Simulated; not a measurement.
# Magnetic state of FeO from several starts, part 2 of 2

Does FeO prefer parallel or opposed moments?

Plane-wave spin-polarised DFT; first run at PBEsol with U = 4.5 eV on Fe d; each input names its own settings.

So far, largest site moment (μB): step 2 (start 1: ferro ++) 3.42; step 3 (start 2: antiferro q=(1/2,1/2,0) +−+−) 3.41; step 4 (run 3 (antiferro +−)) 3.38; step 5 (run 4 (antiferro q=(1/2,1/2,1/2) +−+−)) 3.39.

In doubt: warnings of the run leave room for a lower electronic state (step 8), so energies may not be the lowest and differences between runs may mislead.

**7. Start 6: antiferro q=(1/2,1/2,0) +−+−**

An open shell under U can end in several orbital states, so this order is run again from the occupation matrices of the lowest run so far.

File input.yaml:

```yaml
crystal:
  lattice:
    - [5.2563325066, -3.2042070028, 0.0]
    - [5.2563325066, 0.0, 0.0]
    - [-1.3498295265, 0.0, 5.080058609]
  atoms:
    - { symbol: Fe, position: [0.0, 0.5, 0.5], spin: 4.0 }
    - { symbol: Fe, position: [0.5, 0.5, 0.5], spin: -4.0 }
    - { symbol: Fe, position: [0.0, 0.0, 0.0], spin: 4.0 }
    - { symbol: Fe, position: [0.5, 0.0, 0.0], spin: -4.0 }
    - { symbol: O, position: [0.0, 0.75, 0.25] }
    - { symbol: O, position: [0.5, 0.75, 0.25] }
    - { symbol: O, position: [0.0, 0.25, 0.75] }
    - { symbol: O, position: [0.5, 0.25, 0.75] }
magnetization:
  spin_polarized: true
kpoints:
  mp_grid: { grid: [5, 10, 6] }
hamiltonian:
  xc: pbesol
  hubbard:
    occupation_matrices:
      a0_more:
        matrix:
          - [0.9976, -0.0003, 0.0, 0.0, 0.0]
          - [-0.0003, 0.9936, 0.0, -0.0029, 0.0]
          - [0.0, 0.0, 0.9964, 0.0, 0.0013]
          - [0.0, -0.0029, 0.0, 0.9959, 0.0]
          - [0.0, 0.0, 0.0013, 0.0, 0.9963]
      a0_less:
        matrix:
          - [0.3516, -0.2525, 0.0, 0.3672, 0.0]
          - [-0.2525, 0.3299, 0.0, -0.2531, 0.0]
          - [0.0, 0.0, 0.0667, 0.0, -0.0231]
          - [0.3672, -0.2531, 0.0, 0.4987, 0.0]
          - [0.0, 0.0, -0.0231, 0.0, 0.0612]
      a1_more:
        matrix:
          - [0.9976, -0.0003, 0.0, 0.0, 0.0]
          - [-0.0003, 0.9936, 0.0, -0.0029, 0.0]
          - [0.0, 0.0, 0.9964, 0.0, 0.0013]
          - [0.0, -0.0029, 0.0, 0.9959, 0.0]
          - [0.0, 0.0, 0.0013, 0.0, 0.9963]
      a1_less:
        matrix:
          - [0.3516, -0.2525, 0.0, 0.3672, 0.0]
          - [-0.2525, 0.3299, 0.0, -0.2531, 0.0]
          - [0.0, 0.0, 0.0667, 0.0, -0.0231]
          - [0.3672, -0.2531, 0.0, 0.4987, 0.0]
          - [0.0, 0.0, -0.0231, 0.0, 0.0612]
    sites:
      - { site: 0, l: d, u_eff: 4.5, starting_ns: [{ spin: up, occupation_matrix: a0_more }, { spin: down, occupation_matrix: a0_less }] }
      - { site: 1, l: d, u_eff: 4.5, starting_ns: [{ spin: up, occupation_matrix: a0_less }, { spin: down, occupation_matrix: a0_more }] }
      - { site: 2, l: d, u_eff: 4.5, starting_ns: [{ spin: up, occupation_matrix: a1_more }, { spin: down, occupation_matrix: a1_less }] }
      - { site: 3, l: d, u_eff: 4.5, starting_ns: [{ spin: up, occupation_matrix: a1_less }, { spin: down, occupation_matrix: a1_more }] }
    projectors: ortho-atomic
  pseudopotentials: { kind: paw, paw: { folder: soft_1 }, xc_functional: pbe }
scf:
  occupations: { method: fermi_dirac, width: 0.05 }
  lower_state_search: "off"
checkpoint:
  write: ground.run
  compress: false
  write_wavefunctions: false
  write_every: 100000
```

On the command line:

```bash
$ dft run input.yaml --threads 4 --pin off --max-ram 8192MiB --backend cpu --events-out ev --progress --plain --runs-dir out
```

The job ended after 34 s (4 threads of Arm Neoverse V1, shared host; peak memory 1.1 GiB).

The run ends antiferromagnetic, with moments up to 3.41 μB, 10.9 meV an atom below the first run in free energy.

It ends on the same state as the earlier run of this order.

**8. Start 7: ferro ++**

An open shell under U can end in several orbital states, so this order is run again from the occupation matrices of the lowest run so far.

File input.yaml:

```yaml
crystal:
  lattice:
    - [2.6281662533, -1.6021035014, 0.0]
    - [2.6281662533, 1.6021035014, 0.0]
    - [-1.3498295265, 0.0, 5.080058609]
  atoms:
    - { symbol: Fe, position: [0.5, 0.5, 0.5], spin: 4.0 }
    - { symbol: Fe, position: [0.0, 0.0, 0.0], spin: 4.0 }
    - { symbol: O, position: [0.75, 0.75, 0.25] }
    - { symbol: O, position: [0.25, 0.25, 0.75] }
magnetization:
  spin_polarized: true
kpoints:
  mp_grid: { grid: [10, 10, 6] }
hamiltonian:
  xc: pbesol
  hubbard:
    occupation_matrices:
      a0_more:
        matrix:
          - [0.9976, -0.0003, 0.0, 0.0, 0.0]
          - [-0.0003, 0.9936, 0.0, -0.0029, 0.0]
          - [0.0, 0.0, 0.9964, 0.0, 0.0013]
          - [0.0, -0.0029, 0.0, 0.9959, 0.0]
          - [0.0, 0.0, 0.0013, 0.0, 0.9963]
      a0_less:
        matrix:
          - [0.3516, -0.2525, 0.0, 0.3672, 0.0]
          - [-0.2525, 0.3299, 0.0, -0.2531, 0.0]
          - [0.0, 0.0, 0.0667, 0.0, -0.0231]
          - [0.3672, -0.2531, 0.0, 0.4987, 0.0]
          - [0.0, 0.0, -0.0231, 0.0, 0.0612]
      a1_more:
        matrix:
          - [0.9976, -0.0003, 0.0, 0.0, 0.0]
          - [-0.0003, 0.9936, 0.0, -0.0029, 0.0]
          - [0.0, 0.0, 0.9964, 0.0, 0.0013]
          - [0.0, -0.0029, 0.0, 0.9959, 0.0]
          - [0.0, 0.0, 0.0013, 0.0, 0.9963]
      a1_less:
        matrix:
          - [0.3516, -0.2525, 0.0, 0.3672, 0.0]
          - [-0.2525, 0.3299, 0.0, -0.2531, 0.0]
          - [0.0, 0.0, 0.0667, 0.0, -0.0231]
          - [0.3672, -0.2531, 0.0, 0.4987, 0.0]
          - [0.0, 0.0, -0.0231, 0.0, 0.0612]
    sites:
      - { site: 0, l: d, u_eff: 4.5, starting_ns: [{ spin: up, occupation_matrix: a0_more }, { spin: down, occupation_matrix: a0_less }] }
      - { site: 1, l: d, u_eff: 4.5, starting_ns: [{ spin: up, occupation_matrix: a1_more }, { spin: down, occupation_matrix: a1_less }] }
    projectors: ortho-atomic
  pseudopotentials: { kind: paw, paw: { folder: soft_1 }, xc_functional: pbe }
scf:
  occupations: { method: fermi_dirac, width: 0.05 }
  lower_state_search: "off"
checkpoint:
  write: ground.run
  compress: false
  write_wavefunctions: false
  write_every: 100000
```

It took 14 s on 4 threads; peak memory 0.62 GiB.

The run ends ferromagnetic, with moments up to 3.42 μB, 2.68 meV an atom above the first run in free energy.

It lies 2.68 meV an atom above the earlier run of this order.

**9. Ranking**

Lowest of the starts tried; no proof of the ground state. Ranking, by row:

```tsv
typed order	final state	order kept	energy over the lowest (meV an atom)	energy (meV a magnetic atom)	largest moment (μB)	net moment (μB a cell)	atoms
antiferro +-	antiferromagnetic	yes	0	0	3.378	0	4
antiferro q=(1/2,1/2,1/2) +-+-	antiferromagnetic	yes	9.689	19.38	3.392	0	8
antiferro q=(1/2,1/2,0) +-+-	antiferromagnetic	yes	21.43	42.87	3.41	0	8
ferro ++	ferromagnetic	yes	32.35	64.69	3.424	8	4
```

**10. Against a Heisenberg model**

Couplings from a run on the lowest state (constrained moments), for some of the shells:

```tsv
pair	distance (Å)	mean J (meV)	range within the shell (meV)
Fe–Fe	3.08	-1.73	0.20
Fe–Fe	3.20	-6.1e-4	0.21
Fe–Fe	4.17	-4.84	0
Fe–Fe	4.53	-3.81	0
Fe–Fe	5.26	-0.0215	0.0074
Fe–Fe	5.48	-0.00754	0
Fe–Fe	6.16	-0.0911	0.0053
Fe–Fe	6.41	-0.111	0
```

With E = −Σ J e·e over ordered pairs, summed pair by pair out to 9.97 Å, the orders cost (meV a magnetic atom):

```tsv
typed order	self-consistent	from the couplings
antiferro +-	0.0	0.0
antiferro q=(1/2,1/2,1/2) +-+-	19.4	19.3
antiferro q=(1/2,1/2,0) +-+-	42.9	36.5
ferro ++	64.7	66.6
```

**11. Summary of results**

| Item | Value |
| --- | --- |
| lowest state found | antiferromagnetic (typed antiferro +−) |
| largest site moment in that state | 3.38 μB |
| net moment a cell in that state | 0 μB |
| next state | antiferromagnetic, 19.4 meV a magnetic atom higher |

Of the runs that finished, the antiferromagnetic state from the start «antiferro +−» lies lowest, with moments up to 3.38 μB, 19 meV a magnetic atom below the next, another antiferromagnetic state. The moments on Fe change by no more than 2 % between the orders, so they keep their size. The couplings rank the orders as the self-consistent runs do; the largest miss is 6.37 meV, on an order at 42.9 meV. Not in the ranking, since the run did not finish: «antiferro q=(0,1/2,1/2) +−−+».

Caveats: The k meshes of the cells are not all equivalent, which blurs small differences. Only the starts of this study were tried, which is no proof of the ground state: further patterns and wavevectors are not in the ranking. The cell is a computed entry of a database, at its computed volume; whether it is the phase that this substance takes at low temperature was not checked, so the results belong to this structure alone. The program's own search for lower states was off in the run that this rests on.

[Logs and program files are shortened in this print: banners, set-up blocks, solver, clock and traceback lines can be left out without a mark of their own.]

[Logs are printed without paths, hosts, clocks, repeated set-up lines and the standing remarks that a program may print on its own settings, such as how far it seeks lower states.]

[Hosts, paths, dates, database ids (printed as entryN), source tags and the programs' standing remarks are cut or masked in the printed files.]

[Where a cell is said to come from a database of computed structures, the database is the Materials Project.]
